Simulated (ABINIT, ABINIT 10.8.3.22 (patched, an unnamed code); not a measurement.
# How the form of the self-energy moves the gap of NaF (Villiaumite)

Wanted: the gap of NaF (Villiaumite) under several approximations, with cost.

Main program and level: ABINIT 10.8.3.22 (patched build); PBEsol and many-body steps on it, plane waves.

Most raw output is cut from this account.

**1. Set-up**

The structure is cubic, space group Fm-3m (No. 225). The conventional cell has a = 4.640 Å, b = 4.640 Å, c = 4.640 Å, α = 90.00°, β = 90.00°, γ = 90.00°. Nearest to Na lie 6 F at 2.32 Å. F has 6 Na at 2.32 Å nearest. Farther neighbours and most contacts between anions are not listed.

Coordinates:

```cif
data_structure
_symmetry_space_group_name_H-M 'Fm-3m'
_symmetry_Int_Tables_number 225
_cell_length_a 4.6400
_cell_length_b 4.6400
_cell_length_c 4.6400
_cell_angle_alpha 90.000
_cell_angle_beta 90.000
_cell_angle_gamma 90.000
_cell_volume 99.90
loop_
_atom_site_label
_atom_site_type_symbol
_atom_site_symmetry_multiplicity
_atom_site_Wyckoff_symbol
_atom_site_fract_x
_atom_site_fract_y
_atom_site_fract_z
_atom_site_occupancy
Na1 Na 4 a 0.00000 0.00000 0.00000 1
F1 F 4 b 0.50000 0.00000 0.00000 1
```

The cell and positions come from the Crystallography Open Database and are kept as given unless a step says otherwise.

**2. Empty states on the mesh, 4×4×4 mesh, 90 bands**

This step: ABINIT 10.8.3.22 (patched build); DFT, PBEsol, plane waves, norm-conserving pseudopotentials.

The sums over transitions need many empty states on a uniform mesh; this step solves for them.

Contents of run.abi:

```
acell 3*1.0 Angstrom
rprim 
  -0.000000000000 2.320000000000 2.320000000000
  2.320000000000 -0.000000000000 2.320000000000
  2.320000000000 2.320000000000 -0.000000000000
ntypat 2
znucl 11 9
natom 2
typat 1 2
xred 
  0.000000000000 0.000000000000 0.000000000000
  0.500000000000 0.500000000000 0.500000000000
pp_dirpath "pseudos"
pseudos "Na.upf, F.upf"
ecut 38
ngkpt 4 4 4
nshiftk 1
shiftk 0 0 0
kptopt 1
chksymbreak 0
iscf -2
irdden 1
istwfk *1
nband 90
nbdbuf 8
tolwfr 1e-09
nstep 60
prtvol 0
indata_prefix "in"
outdata_prefix "out"
tmpdata_prefix "tmp"
```

The run is started by

```bash
$ abinit run.abi > log
```

It took 22 s on 1 MPI rank of Arm Neoverse V2, shared host; peak memory 0.08 GiB.

Numbers from this step:

| Item | Value |
| --- | --- |
| gap | 6.181 eV |
| k of the valence top | 0, 0, 0 |
| k of the conduction bottom | 0, 0, 0 |
| least direct gap | 6.181 eV |
| k points computed | 8 |
| lowest point of the top converged band, above the valence top | 116.0911 eV |

On this mesh the gap is 6.181 eV.

The density comes from a self-consistent run that is not shown.

**3. Screening, 4×4×4 mesh, 38 bands, screening to 141.5 eV**

The RPA dielectric matrix is built and inverted for each q.

This step: RPA screening on PBEsol, plane waves, norm-conserving pseudopotentials.

Edit run.abi of step 2 so:

```diff
@@ -20,10 +20,11 @@
 chksymbreak 0
-iscf -2
-irdden 1
 istwfk *1
-nband 90
-nbdbuf 8
-tolwfr 1e-09
-nstep 60
-prtvol 0
+occopt 1
+irdwfk 1
+optdriver 3
+nband 38
+ecuteps 5.2
+inclvkb 2
+awtr 1
+symchi 1
 indata_prefix "in"
```

The run is started by

```bash
$ abinit run.abi > log
```

The job ended after 8.5 s (1 MPI rank; peak memory 0.14 GiB).

This step gave:

* ε∞ with local fields, on this mesh, along the program's q direction: 1.817
* the same without local fields: 1.904
* plasma frequency: 29.72 eV
* plane waves in the screening matrix: 113

Local fields lower ε∞ by 5 %. On a Γ-centred mesh this coarse the value itself is usually too large, while a short band sum pulls it down.

**4. G0W0, Godby-Needs plasmon pole**

The self-energy is evaluated for the states that the input lists, and the levels follow from it, in one-shot runs by the linearised quasiparticle equation.

This step: G0W0 on PBEsol, plane waves, norm-conserving pseudopotentials.

Edit run.abi of step 3 so:

```diff
@@ -23,8 +23,15 @@
 irdwfk 1
-optdriver 3
+optdriver 4
 nband 38
+gwcalctyp 0
+ecutsigx 38
+symsigma 1
+nkptgw 1
+kptgw 
+  0.0000000000 0.0000000000 0.0000000000
+bdgw 
+  6 12
 ecuteps 5.2
-inclvkb 2
-awtr 1
-symchi 1
+irdscr 1
+ppmodel 1
 indata_prefix "in"
```

The run is started by

```bash
$ abinit run.abi > log
```

Wall time 2.9 s (1 MPI rank); peak memory 0.14 GiB.

Numbers from this step:

```yaml
g0w0_gap_on_the_points_computed: 10.45 eV
starting_gap_on_the_mesh: 6.181 eV
k_of_the_valence_top: 0, 0, 0
k_of_the_conduction_bottom: 0, 0, 0
z_at_the_valence_top: 0.822
z_at_the_conduction_bottom: 0.904
least_direct_g0w0_gap_on_the_computed_points: 10.45 eV
```

The gap on the mesh goes from 6.18 eV to 10.45 eV, a correction of +4.27 eV.

**5. G0W0, Engel-Farid plasmon pole**

Edit run.abi of step 4 so:

```diff
@@ -35,3 +35,3 @@
 irdscr 1
-ppmodel 1
+ppmodel 4
 indata_prefix "in"
```

The run is started by

```bash
$ abinit run.abi > log
```

Elapsed: 2.2 s, on 1 MPI rank; peak memory 0.15 GiB.

Numbers from this step:

```
G0W0 gap on the points computed              : 10.47 eV
starting gap on the mesh                     : 6.181 eV
k of the valence top                         : 0, 0, 0
k of the conduction bottom                   : 0, 0, 0
Z at the valence top                         : 0.837
Z at the conduction bottom                   : 0.913
least direct G0W0 gap on the computed points : 10.47 eV
```

Against G0W0 in ABINIT (4×4×4 mesh, 38 bands, screening to 141.5 eV, Godby-Needs plasmon pole), the gap moves by +0.020 eV.

**6. G0W0, von der Linden-Horsch plasmon pole**

Edit run.abi of step 5 so:

```diff
@@ -35,3 +35,3 @@
 irdscr 1
-ppmodel 4
+ppmodel 3
 indata_prefix "in"
```

The run is started by

```bash
$ abinit run.abi > log
```

It took 2.2 s on 1 MPI rank; peak memory 0.15 GiB.

This step gave:

| Property | Result |
| --- | --- |
| G0W0 gap on the points computed | 10.72 eV |
| starting gap on the mesh | 6.181 eV |
| k of the valence top | 0, 0, 0 |
| k of the conduction bottom | 0, 0, 0 |
| least direct G0W0 gap on the computed points | 10.72 eV |

Against G0W0 in ABINIT (4×4×4 mesh, 38 bands, screening to 141.5 eV, Godby-Needs plasmon pole), the gap moves by +0.267 eV.

**7. One-shot COHSEX**

This step: one-shot COHSEX on PBEsol, plane waves, norm-conserving pseudopotentials.

Edit run.abi of step 6 so:

```diff
@@ -25,3 +25,3 @@
 nband 38
-gwcalctyp 0
+gwcalctyp 7
 ecutsigx 38
@@ -35,3 +35,2 @@
 irdscr 1
-ppmodel 3
 indata_prefix "in"
```

The run is started by

```bash
$ abinit run.abi > log
```

Elapsed: 1.8 s, on 1 MPI rank; peak memory 0.14 GiB.

Numbers from this step:

```
quasiparticle gap on the points computed              : 12.45 eV
starting gap on the mesh                              : 6.181 eV
k of the valence top                                  : 0, 0, 0
k of the conduction bottom                            : 0, 0, 0
least direct quasiparticle gap on the computed points : 12.45 eV
```

Against G0W0 in ABINIT (4×4×4 mesh, 38 bands, screening to 141.5 eV, Godby-Needs plasmon pole), the gap moves by +1.994 eV.

**8. One-shot Hartree-Fock**

This step: one-shot Hartree-Fock on PBEsol, plane waves, norm-conserving pseudopotentials.

Edit run.abi of step 7 so:

```diff
@@ -24,4 +24,4 @@
 optdriver 4
-nband 38
-gwcalctyp 7
+nband 12
+gwcalctyp 5
 ecutsigx 38
@@ -33,4 +33,4 @@
   6 12
-ecuteps 5.2
-irdscr 1
+ixc_sigma 40
+fftgw 31
 indata_prefix "in"
```

The run is started by

```bash
$ abinit run.abi > log
```

Elapsed: 1.6 s, on 1 MPI rank; peak memory 0.14 GiB.

Numbers from this step:

- quasiparticle gap on the points computed: 18.38 eV
- starting gap on the mesh: 6.181 eV
- k of the valence top: 0, 0, 0
- k of the conduction bottom: 0, 0, 0
- least direct quasiparticle gap on the computed points: 18.38 eV

Against G0W0 in ABINIT (4×4×4 mesh, 38 bands, screening to 141.5 eV, Godby-Needs plasmon pole), the gap moves by +7.922 eV.

**9. Screening, 4×4×4 mesh, 38 bands, screening to 141.5 eV**

This step: RPA screening on PBEsol, plane waves, norm-conserving pseudopotentials.

Edit run.abi of step 8 so:

```diff
@@ -23,14 +23,14 @@
 irdwfk 1
-optdriver 4
-nband 12
-gwcalctyp 5
-ecutsigx 38
-symsigma 1
-nkptgw 1
-kptgw 
-  0.0000000000 0.0000000000 0.0000000000
-bdgw 
-  6 12
-ixc_sigma 40
-fftgw 31
+optdriver 3
+nband 38
+ecuteps 5.2
+inclvkb 2
+awtr 1
+symchi 1
+gwcalctyp 2
+nfreqre 16
+freqremax 40 eV
+nfreqim 8
+spmeth 1
+nomegasf 120
 indata_prefix "in"
```

The run is started by

```bash
$ abinit run.abi > log
```

It took 12 s on 1 MPI rank; peak memory 0.17 GiB.

Numbers from this step:

| Property | Result |
| --- | --- |
| ε∞ with local fields, on this mesh, along the program's q direction | 1.818 |
| the same without local fields | 1.906 |
| plasma frequency | 29.72 eV |
| plane waves in the screening matrix | 113 |

**10. G0W0, contour deformation**

This step: G0W0 on PBEsol, plane waves, norm-conserving pseudopotentials.

Edit run.abi of step 9 so:

```diff
@@ -23,14 +23,14 @@
 irdwfk 1
-optdriver 3
+optdriver 4
 nband 38
+gwcalctyp 2
+ecutsigx 38
+symsigma 1
+nkptgw 1
+kptgw 
+  0.0000000000 0.0000000000 0.0000000000
+bdgw 
+  6 12
 ecuteps 5.2
-inclvkb 2
-awtr 1
-symchi 1
-gwcalctyp 2
-nfreqre 16
-freqremax 40 eV
-nfreqim 8
-spmeth 1
-nomegasf 120
+irdscr 1
 indata_prefix "in"
```

The run is started by

```bash
$ abinit run.abi > log
```

Wall time 2.5 s (1 MPI rank); peak memory 0.18 GiB.

Numbers from this step:

* G0W0 gap on the points computed: 10.40 eV
* starting gap on the mesh: 6.181 eV
* k of the valence top: 0, 0, 0
* k of the conduction bottom: 0, 0, 0
* least direct G0W0 gap on the computed points: 10.40 eV

Against G0W0 in ABINIT (4×4×4 mesh, 38 bands, screening to 141.5 eV, Godby-Needs plasmon pole), the gap moves by −0.056 eV.

**11. The runs together**

Times are wall times on 1 MPI rank of Arm Neoverse V2, shared host, good to a factor of about two. A run's time includes the screening step that it read.

```tsv
run	mesh	bands	screening cutoff (eV)	DFT gap (eV)	gap on the mesh (eV)	direct (eV)	ε∞ used	time
G0W0, Godby-Needs plasmon pole	4×4×4	38	141.5	6.181	10.453	10.453	1.82	11 s
G0W0, Engel-Farid plasmon pole	4×4×4	38	141.5	6.181	10.473	10.473	1.82	11 s
G0W0, von der Linden-Horsch plasmon pole	4×4×4	38	141.5	6.181	10.720	10.720	1.82	11 s
one-shot COHSEX	4×4×4	38	141.5	6.181	12.447	12.447	1.82	10 s
one-shot Hartree-Fock	4×4×4	-	-	6.181	18.375	18.375	-	1.6 s
G0W0, contour deformation	4×4×4	38	141.5	6.181	10.397	10.397	1.82	15 s
```

**12. Summary of results**

```json
{"G0W0, Godby-Needs plasmon pole": "10.453 eV", "G0W0, Engel-Farid plasmon pole": "10.473 eV", "G0W0, von der Linden-Horsch plasmon pole": "10.720 eV", "one-shot COHSEX": "12.447 eV", "one-shot Hartree-Fock": "18.375 eV", "G0W0, contour deformation": "10.397 eV", "known limits": "not at the basis limit; coarse k mesh"}
```

G0W0, Engel-Farid plasmon pole: +0.020 eV against G0W0, Godby-Needs plasmon pole. G0W0, von der Linden-Horsch plasmon pole: +0.267 eV against G0W0, Godby-Needs plasmon pole. One-shot COHSEX: +1.994 eV against G0W0, Godby-Needs plasmon pole. One-shot Hartree-Fock: +7.922 eV against G0W0, Godby-Needs plasmon pole. G0W0, contour deformation: −0.056 eV against G0W0, Godby-Needs plasmon pole. Bare exchange alone opens the gap to 18.38 eV; against G0W0, correlation takes back 7.92 eV. Static COHSEX lies above G0W0: it lacks the factor Z and overstates the Coulomb hole of the filled states. Bands and cutoff are finite, so the gap is not at the basis limit. The miss can reach some tenths of an eV and take either sign; the mesh is an error of its own. In the G0W0 runs levels were corrected at 1 k point alone, so a gap called «on the mesh» is the least over those, and an edge elsewhere would be missed. The 4×4×4 mesh is coarse for this cell, which bears on the long-range parts of exchange and screening.

[Paths, hosts, dates, memory and timing lines, banners, echoed tables and standing remarks are left out of the program output.]

[Logs are printed without paths, hosts, clocks, repeated set-up lines and the standing remarks that a program may print on its own settings, such as how far it seeks lower states.]

[Runs of the session that timed out or met a known fault of the program may be left out.]

[Hosts, paths, dates, database ids (printed as entryN), source tags and the programs' standing remarks are cut or masked in the printed files.]

[G0W0 gaps are taken among the corrected bands and points alone; a level outside them can change the order at an edge.]

[Where the unnamed code stands beside ABINIT at settings called matched, ABINIT's density can come from a denser mesh and the files from another edition; pairs whose starting gaps differed by over 0.03 eV were left out, so agreement reads better than it is.]
